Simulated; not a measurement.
# SrZrO3 (P4mm): what size, symmetry and threads cost in G0W0

Aim: time one G0W0 calculation on SrZrO3 (P4mm) in larger cells, without symmetry and on fewer threads.

Method: G0W0 on LDA, plane waves, PAW.

This is a report of a sequence of runs, with most program output left out.

## Step 1: The structure

The structure is tetragonal, space group P4mm (No. 99). Conventional cell: a = 4.177 Å, b = 4.177 Å, c = 4.275 Å, α = 90.00°, β = 90.00°, γ = 90.00°. Nearest to Sr lie 12 O at 2.68 to 3.34 Å. Nearest to Zr lie 6 O at 2.03 to 2.25 Å. Nearest to O lie 2 Zr at 2.03 to 2.25 Å and 4 Sr at 2.97 Å. Nearest to O lie 2 Zr at 2.10 Å and 4 Sr at 2.68 to 3.34 Å. Farther neighbours and most contacts between anions are not listed.

The cell and positions are those that the Materials Project relaxed with its own functionals (PBE, PBE+U or r2SCAN), kept fixed. The default PAW set here is soft_2. Its files were made with PBE.

## Step 2: 5 atoms (1×1×1 cells), 2×2×2 mesh

Now the one-shot GW correction: screening in the RPA, then the self-energy of the levels asked for.

input.yaml

```yaml
crystal:
  lattice:
    - [4.176861, 0.0, 0.0]
    - [0.0, 4.176861, 0.0]
    - [0.0, 0.0, 4.274988]
  atoms:
    - { symbol: Sr, position: [0.5, 0.5, 0.558984] }
    - { symbol: Zr, position: [0.0, 0.0, 0.004599] }
    - { symbol: O, position: [0.0, 0.0, 0.479002] }
    - { symbol: O, position: [0.5, 0.0, 0.950708] }
    - { symbol: O, position: [0.0, 0.5, 0.950708] }
kpoints:
  mp_grid: { grid: [2, 2, 2] }
hamiltonian:
  xc: lda
scf:
  occupations: { method: fixed }
gw:
  n_empty_bands: 78
  ecut_chi: 60.0
  qp_bands: [v1, c1]
  qp_kpoints: band_edges
  screening: { model: contour_deformation }
```

Run with:

```sh
$ dft run input.yaml --threads 16 --pin off --max-ram 36864MiB --backend cpu --events-out ev --progress --plain --runs-dir out
```

Wall time 0.97 s (16 threads of Arm Neoverse V2, shared host); peak memory 0.43 GiB; 7.8 s of CPU time.

This step gave:

- bands summed: 98
- RPA ε∞ on this mesh (eigenvalues): 5.285, 5.285, 5.364
- plane waves in the screening matrix: 81
- q-points in the mesh: 8
- G0W0 gap on the mesh: 4.760 eV
- k of the valence top: 0, -0.5, -0.5
- k of the conduction bottom: 0, 0, 0
- starting gap on the mesh: 3.093 eV
- Z at the valence top: 0.7453
- Z at the conduction bottom: 0.8007
- least direct G0W0 gap on the computed points: 5.151 eV

The gap on the mesh goes from 3.09 eV to 4.76 eV, a correction of +1.67 eV. Between the two edge states, bare exchange in place of the xc potential would open the gap by 11.33 eV, and correlation takes back 9.66 eV.

## Step 3: No symmetry, 2×2×2 mesh

Edit input.yaml of step 2 so:

```diff
@@ -11,2 +11,3 @@
     - { symbol: O, position: [0.0, 0.5, 0.950708] }
+  symmetry: { detect: false }
 kpoints:
```

The job ended after 1.2 s (16 threads; peak memory 0.48 GiB; 11 s of CPU time).

This step gave:

```yaml
bands_summed: 98
rpa_eps_infinity_on_this_mesh_eigenvalues: 5.285, 5.285, 5.364
plane_waves_in_the_screening_matrix: 81
g0w0_gap_on_the_mesh: 4.760 eV
k_of_the_valence_top: 0, -0.5, -0.5
k_of_the_conduction_bottom: 0, 0, 0
starting_gap_on_the_mesh: 3.093 eV
least_direct_g0w0_gap_on_the_computed_points: 5.151 eV
```

Against the run with 2×2×2 mesh, 78 empty bands, screening to 60 eV, the gap moves by +0.000 eV.

## Step 4: 1 thread, 2×2×2 mesh

Edit input.yaml of step 3 so:

```diff
@@ -11,3 +11,2 @@
     - { symbol: O, position: [0.0, 0.5, 0.950708] }
-  symmetry: { detect: false }
 kpoints:
```

Run with:

```sh
$ dft run input.yaml --threads 1 --pin off --max-ram 36864MiB --backend cpu --events-out ev --progress --plain --runs-dir out
```

The job ended after 4.8 s (1 thread; peak memory 0.3 GiB).

(Unchanged from step 3.)

Against the run with 2×2×2 mesh, 78 empty bands, screening to 60 eV, the gap moves by +0.000 eV.

## Step 5: 2 threads, 2×2×2 mesh

input.yaml is that of step 4.

Run with:

```sh
$ dft run input.yaml --threads 2 --pin off --max-ram 36864MiB --backend cpu --events-out ev --progress --plain --runs-dir out
```

Run time: 2.6 s. Hardware: 2 threads; peak memory 0.32 GiB; 5 s of CPU time.

This step gave:

* bands summed: 98
* RPA ε∞ on this mesh (eigenvalues): 5.285, 5.285, 5.364
* plane waves in the screening matrix: 81
* G0W0 gap on the mesh: 4.760 eV
* k of the valence top: 0, -0.5, -0.5
* k of the conduction bottom: 0, 0, 0
* starting gap on the mesh: 3.093 eV
* least direct G0W0 gap on the computed points: 5.151 eV

Against the run with 2×2×2 mesh, 78 empty bands, screening to 60 eV, the gap moves by +0.000 eV.

## Step 6: 4 threads, 2×2×2 mesh

input.yaml is that of step 5.

Run with:

```sh
$ dft run input.yaml --threads 4 --pin off --max-ram 36864MiB --backend cpu --events-out ev --progress --plain --runs-dir out
```

Wall time 1.7 s (4 threads); peak memory 0.38 GiB; 5.3 s of CPU time.

(Unchanged from step 3.)

Against the run with 2×2×2 mesh, 78 empty bands, screening to 60 eV, the gap moves by +0.000 eV.

## Step 7: 8 threads, 2×2×2 mesh

input.yaml is that of step 6.

Run with:

```sh
$ dft run input.yaml --threads 8 --pin off --max-ram 36864MiB --backend cpu --events-out ev --progress --plain --runs-dir out
```

Elapsed: 1.1 s, on 8 threads; peak memory 0.43 GiB; 6.1 s of CPU time.

(Unchanged from step 3.)

Against the run with 2×2×2 mesh, 78 empty bands, screening to 60 eV, the gap moves by +0.000 eV.

## Step 8: 10 atoms (2×1×1 cells), 1×2×2 mesh

input.yaml

```yaml
crystal:
  lattice:
    - [8.353722, 0.0, 0.0]
    - [0.0, 4.176861, 0.0]
    - [0.0, 0.0, 4.274988]
  atoms:
    - { symbol: Sr, position: [0.25, 0.5, 0.558984] }
    - { symbol: Zr, position: [0.0, 0.0, 0.004599] }
    - { symbol: O, position: [0.0, 0.0, 0.479002] }
    - { symbol: O, position: [0.25, 0.0, 0.950708] }
    - { symbol: O, position: [0.0, 0.5, 0.950708] }
    - { symbol: Sr, position: [0.75, 0.5, 0.558984] }
    - { symbol: Zr, position: [0.5, 0.0, 0.004599] }
    - { symbol: O, position: [0.5, 0.0, 0.479002] }
    - { symbol: O, position: [0.75, 0.0, 0.950708] }
    - { symbol: O, position: [0.5, 0.5, 0.950708] }
kpoints:
  mp_grid: { grid: [1, 2, 2] }
hamiltonian:
  xc: lda
scf:
  occupations: { method: fixed }
gw:
  n_empty_bands: 156
  ecut_chi: 60.0
  qp_bands: [v1, c1]
  qp_kpoints: band_edges
  screening: { model: contour_deformation }
```

Run with:

```sh
$ dft run input.yaml --threads 16 --pin off --max-ram 36864MiB --backend cpu --events-out ev --progress --plain --runs-dir out
```

Run time: 2.4 s. Hardware: 16 threads; peak memory 0.78 GiB.

This step gave:

| Item | Value |
| --- | --- |
| bands summed | 196 |
| RPA ε∞ on this mesh (eigenvalues) | 5.285, 5.285, 5.364 |
| plane waves in the screening matrix | 151 |
| G0W0 gap on the mesh | 4.759 eV |
| k of the valence top | 0, -0.5, -0.5 |
| k of the conduction bottom | 0, 0, 0 |
| starting gap on the mesh | 3.093 eV |
| least direct G0W0 gap on the computed points | 5.127 eV |

The gap on the mesh goes from 3.09 eV to 4.76 eV, a correction of +1.67 eV. Between the two edge states, bare exchange in place of the xc potential would open the gap by 11.33 eV, and correlation takes back 9.67 eV.

## Step 9: 20 atoms (2×2×1 cells), 1×1×2 mesh

input.yaml

```yaml
crystal:
  lattice:
    - [8.353722, 0.0, 0.0]
    - [0.0, 8.353722, 0.0]
    - [0.0, 0.0, 4.274988]
  atoms:
    - { symbol: Sr, position: [0.25, 0.25, 0.558984] }
    - { symbol: Zr, position: [0.0, 0.0, 0.004599] }
    - { symbol: O, position: [0.0, 0.0, 0.479002] }
    - { symbol: O, position: [0.25, 0.0, 0.950708] }
    - { symbol: O, position: [0.0, 0.25, 0.950708] }
    - { symbol: Sr, position: [0.25, 0.75, 0.558984] }
    - { symbol: Zr, position: [0.0, 0.5, 0.004599] }
    - { symbol: O, position: [0.0, 0.5, 0.479002] }
    - { symbol: O, position: [0.25, 0.5, 0.950708] }
    - { symbol: O, position: [0.0, 0.75, 0.950708] }
    - { symbol: Sr, position: [0.75, 0.25, 0.558984] }
    - { symbol: Zr, position: [0.5, 0.0, 0.004599] }
    - { symbol: O, position: [0.5, 0.0, 0.479002] }
    - { symbol: O, position: [0.75, 0.0, 0.950708] }
    - { symbol: O, position: [0.5, 0.25, 0.950708] }
    - { symbol: Sr, position: [0.75, 0.75, 0.558984] }
    - { symbol: Zr, position: [0.5, 0.5, 0.004599] }
    - { symbol: O, position: [0.5, 0.5, 0.479002] }
    - { symbol: O, position: [0.75, 0.5, 0.950708] }
    - { symbol: O, position: [0.5, 0.75, 0.950708] }
kpoints:
  mp_grid: { grid: [1, 1, 2] }
hamiltonian:
  xc: lda
scf:
  occupations: { method: fixed }
gw:
  n_empty_bands: 312
  ecut_chi: 60.0
  qp_bands: [v1, c1]
  qp_kpoints: band_edges
  screening: { model: contour_deformation }
```

The job ended after 6.6 s (16 threads; peak memory 1.4 GiB).

Numbers from this step:

```
bands summed                                 : 392
RPA ε∞ on this mesh (eigenvalues)            : 5.285, 5.285, 5.364
plane waves in the screening matrix          : 301
G0W0 gap on the mesh                         : 4.759 eV
k of the valence top                         : 0, 0, -0.5
k of the conduction bottom                   : 0, 0, 0
starting gap on the mesh                     : 3.093 eV
least direct G0W0 gap on the computed points : 4.988 eV
```

The gap on the mesh goes from 3.09 eV to 4.76 eV, a correction of +1.67 eV. Between the two edge states, bare exchange in place of the xc potential would open the gap by 11.33 eV, and correlation takes back 9.66 eV.

## Step 10: 40 atoms (2×2×2 cells), 1×1×1 mesh

input.yaml

```yaml
crystal:
  lattice:
    - [8.353722, 0.0, 0.0]
    - [0.0, 8.353722, 0.0]
    - [0.0, 0.0, 8.549976]
  atoms:
    - { symbol: Sr, position: [0.25, 0.25, 0.279492] }
    - { symbol: Zr, position: [0.0, 0.0, 0.0022995] }
    - { symbol: O, position: [0.0, 0.0, 0.239501] }
    - { symbol: O, position: [0.25, 0.0, 0.475354] }
    - { symbol: O, position: [0.0, 0.25, 0.475354] }
    - { symbol: Sr, position: [0.25, 0.25, 0.779492] }
    - { symbol: Zr, position: [0.0, 0.0, 0.5022995] }
    - { symbol: O, position: [0.0, 0.0, 0.739501] }
[... 28 atom lines left out ...]
    - { symbol: Zr, position: [0.5, 0.5, 0.5022995] }
    - { symbol: O, position: [0.5, 0.5, 0.739501] }
    - { symbol: O, position: [0.75, 0.5, 0.975354] }
    - { symbol: O, position: [0.5, 0.75, 0.975354] }
kpoints:
  mp_grid: { grid: [1, 1, 1] }
hamiltonian:
  xc: lda
scf:
  occupations: { method: fixed }
gw:
  n_empty_bands: 624
  ecut_chi: 60.0
  qp_bands: [v1, c1]
  qp_kpoints: band_edges
  screening: { model: contour_deformation }
```

Elapsed: 16 s, on 16 threads; peak memory 2.5 GiB.

This step gave:

| Item | Value |
| --- | --- |
| bands summed | 784 |
| RPA ε∞ on this mesh (eigenvalues) | 5.285, 5.285, 5.364 |
| plane waves in the screening matrix | 619 |
| G0W0 gap on the mesh | 4.759 eV |
| k of the valence top | 0, 0, 0 |
| k of the conduction bottom | 0, 0, 0 |
| starting gap on the mesh | 3.093 eV |
| least direct G0W0 gap on the computed points | 4.759 eV |

The gap on the mesh goes from 3.09 eV to 4.76 eV, a correction of +1.67 eV. Between the two edge states, bare exchange in place of the xc potential would open the gap by 11.33 eV, and correlation takes back 9.66 eV.

## Step 11: The runs together

A supercell on the folded mesh samples the same points as the primitive cell, so the gap should stay. Times are wall times on shared hardware, named with each run.

```tsv
run	mesh	irreducible k	bands	screening plane waves	threads	gap (eV)	time	CPU time	host memory (GiB)
5 atoms (1×1×1 cells)	2×2×2	6	98	81	16	4.760	0.97 s	7.8 s	0.43
no symmetry	2×2×2	8	98	81	16	4.760	1.2 s	11 s	0.48
1 thread	2×2×2	6	98	81	1	4.760	4.8 s	4.8 s	0.30
2 threads	2×2×2	6	98	81	2	4.760	2.6 s	5 s	0.32
4 threads	2×2×2	6	98	81	4	4.760	1.7 s	5.3 s	0.38
8 threads	2×2×2	6	98	81	8	4.760	1.1 s	6.1 s	0.43
10 atoms (2×1×1 cells)	1×2×2	4	196	151	16	4.759	2.4 s	23 s	0.78
20 atoms (2×2×1 cells)	1×1×2	2	392	301	16	4.759	6.6 s	62 s	1.4
40 atoms (2×2×2 cells)	1×1×1	1	784	619	16	4.759	16 s	3.7 min	2.5
```

## Step 12: What came out

| Item | Value |
| --- | --- |
| 5 atoms (1×1×1 cells) | 0.97 s, gap 4.76 eV |
| no symmetry | 1.2 s, gap 4.76 eV |
| 1 thread | 4.8 s, gap 4.76 eV |
| 2 threads | 2.6 s, gap 4.76 eV |
| 4 threads | 1.7 s, gap 4.76 eV |
| 8 threads | 1.1 s, gap 4.76 eV |
| 10 atoms (2×1×1 cells) | 2.4 s, gap 4.76 eV |
| 20 atoms (2×2×1 cells) | 6.6 s, gap 4.76 eV |
| 40 atoms (2×2×2 cells) | 16 s, gap 4.76 eV |

**Reading.** From 5 to 40 atoms the gap stays within 0.001 eV, while the time grows 16-fold. Over the last step it grows as about the power 1.3 of the size; fewer k points offset part of the fourth-power cost of the screening. Without symmetry the mesh holds 8 points in place of 6, the time changes by less than twofold and the gap changes by +0.000 eV. Going from 1 to 16 threads speeds the run 5.0-fold, an efficiency of about 31 %. The host was shared, so single times are good to a factor of about two.

[Paths, hosts, dates, memory and timing lines, banners, echoed tables and standing remarks are left out of the program output.]

[Logs are printed without paths, hosts, clocks, repeated set-up lines and the standing remarks that a program may print on its own settings, such as how far it seeks lower states.]

[Runs of the session that timed out or met a known fault of the program may be left out.]

[Cells called generated may have been cut or substituted from an entry of the Crystallography Open Database or the Materials Project.]

[Hosts, paths, dates, database ids (printed as entryN), source tags and the programs' standing remarks are cut or masked in the printed files.]
